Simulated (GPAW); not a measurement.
# A GW run on LiH (Fm-3m) in GPAW, with inputs changed

Aim: change inputs of a GW run on LiH (Fm-3m) and see what moves.

Main program and level: GPAW 26.7.0; PBE and many-body steps on it, plane waves.

Most raw output is cut from this account.

The database entry behind the starting cell differs from later determinations by our own check (the deuteride, about 0.2 % short), so it need not match the best structure at ambient conditions.

### 1. The structure

The structure is cubic, space group Fm-3m (No. 225). The conventional cell has a = 4.074 Å, b = 4.074 Å, c = 4.074 Å, α = 90.00°, β = 90.00°, γ = 90.00°. Nearest to Li lie 6 H at 2.04 Å. Nearest to H lie 6 Li at 2.04 Å. Farther neighbours are not listed.

Coordinates:

```xyz
2
Lattice="0.0000 2.0368 2.0368 2.0368 0.0000 2.0368 2.0368 2.0368 0.0000" Properties=species:S:1:pos:R:3 pbc="T T T"
Li    0.0000    0.0000    0.0000
H     2.0368    2.0368    2.0368
```

The cell and positions come from the Crystallography Open Database and are kept as given unless a step says otherwise.

### 2. Base

This step: GPAW 26.7.0; G0W0 on PBE, plane waves, PAW.

Now the one-shot GW correction: screening in the RPA, then the self-energy of the levels asked for.

run.py

```python
import json
import numpy as np
from gpaw.mpi import world
from gpaw.response.g0w0 import G0W0

gw = G0W0('full.gpw',
    filename='gw',
    kpts=[0, 24],
    bands=(0, 3),
    ecut=105,
    nbands=41,
    integrate_gamma='WS',
    ppa=True)
gw.calculate()
res = {mode: {k: v for k, v in r.items() if k != 'sigma_eskwn'}
       for mode, r in gw.all_results.items()}

if world.rank == 0:
    with open('result.json', 'w') as f:
        json.dump(res, f, default=lambda x: x.tolist())
```

Command:

```sh
mpirun -n 4 gpaw python run.py
```

Wall time 39 s (4 MPI ranks of Arm Neoverse V2, shared host); peak memory 0.75 GiB.

Numbers from this step:

```yaml
g0w0_gap_on_the_points_computed: 4.890 eV
least_direct_g0w0_gap_on_the_computed_points: 4.890 eV
z_at_the_valence_top: 0.7754
z_at_the_conduction_bottom: 0.8147
starting_gap_on_the_mesh: 2.999 eV
k_of_the_valence_top: 0.5, 0.5, 0
k_of_the_conduction_bottom: 0.5, 0.5, 0
```

The gap on the mesh goes from 3.00 eV to 4.89 eV, a correction of +1.89 eV.

### 3. Treatment of q = 0

Changes to run.py since step 2:

```diff
@@ -9,5 +9,5 @@
     bands=(0, 3),
-    ecut=105,
-    nbands=41,
-    integrate_gamma='WS',
+    ecut=140,
+    nbands=63,
+    integrate_gamma='1BZ',
     ppa=True)
```

Command:

```sh
mpirun -n 4 gpaw python run.py
```

Run time: 8.5 min. Hardware: 4 MPI ranks; peak memory 0.89 GiB.

This step gave:

```yaml
g0w0_gap_on_the_points_computed: 4.977 eV
least_direct_g0w0_gap_on_the_computed_points: 4.977 eV
z_at_the_valence_top: 0.7740
z_at_the_conduction_bottom: 0.8149
starting_gap_on_the_mesh: 2.999 eV
k_of_the_valence_top: 0.5, 0.5, 0
k_of_the_conduction_bottom: 0.5, 0.5, 0
```

Against G0W0 in GPAW (8×8×8 mesh, 41 bands, screening to 105 eV, Godby-Needs plasmon pole), the gap moves by +0.087 eV.

### 4. Point off the mesh

Changes to run.py since step 3:

```diff
@@ -7,3 +7,3 @@
     filename='gw',
-    kpts=[0, 24],
+    kpts=[[0.137, 0.291, 0]],
     bands=(0, 3),
@@ -11,3 +11,3 @@
     nbands=63,
-    integrate_gamma='1BZ',
+    integrate_gamma='WS',
     ppa=True)
```

Command:

```sh
mpirun -n 4 gpaw python run.py
```

Elapsed: 12 s, on 4 MPI ranks; peak memory 0.53 GiB.

The run stopped with an error after 12 s.

The program's words: ValueError: Could not find k-point: [0.137, 0.291, 0]

The fault put into this input: point off the mesh.

### 5. The runs together

Times are wall times on 4 MPI ranks of Arm Neoverse V2, shared host, good to a factor of about two.

| run | mesh | bands | screening cutoff (eV) | DFT gap (eV) | gap on the mesh (eV) | direct (eV) | time |
| --- | --- | --- | --- | --- | --- | --- | --- |
| base | 8×8×8 | 41 | 105 | 2.999 | 4.890 | 4.890 | 39 s |
| treatment of q = 0 | 8×8×8 | 63 | 140 | 2.999 | 4.977 | 4.977 | 8.5 min |

### 6. Outcome

```json
{
  "base": "4.890 eV",
  "treatment of q = 0": "4.977 eV",
  "known limits": "not at the basis limit"
}
```

What this shows: Treatment of q = 0: +0.087 eV against base (keys changed: ecut_chi, nbands and integrate_gamma; the shift is their joint effect). Bands and cutoff are finite, so the gap is not at the basis limit. The miss can reach some tenths of an eV and take either sign; the mesh is an error of its own. These stock PAW sets were not made for GW. In the G0W0 runs levels were corrected at 2 k points alone, so a gap called «on the mesh» is the least over those, and an edge elsewhere would be missed.

[Paths, hosts, dates, memory and timing lines, banners, echoed tables and standing remarks are left out of the program output.]

[Logs are printed without paths, hosts, clocks, repeated set-up lines and the standing remarks that a program may print on its own settings, such as how far it seeks lower states.]

[Runs of the session that timed out or met a known fault of the program may be left out.]

[Hosts, paths, dates, database ids (printed as entryN), source tags and the programs' standing remarks are cut or masked in the printed files.]
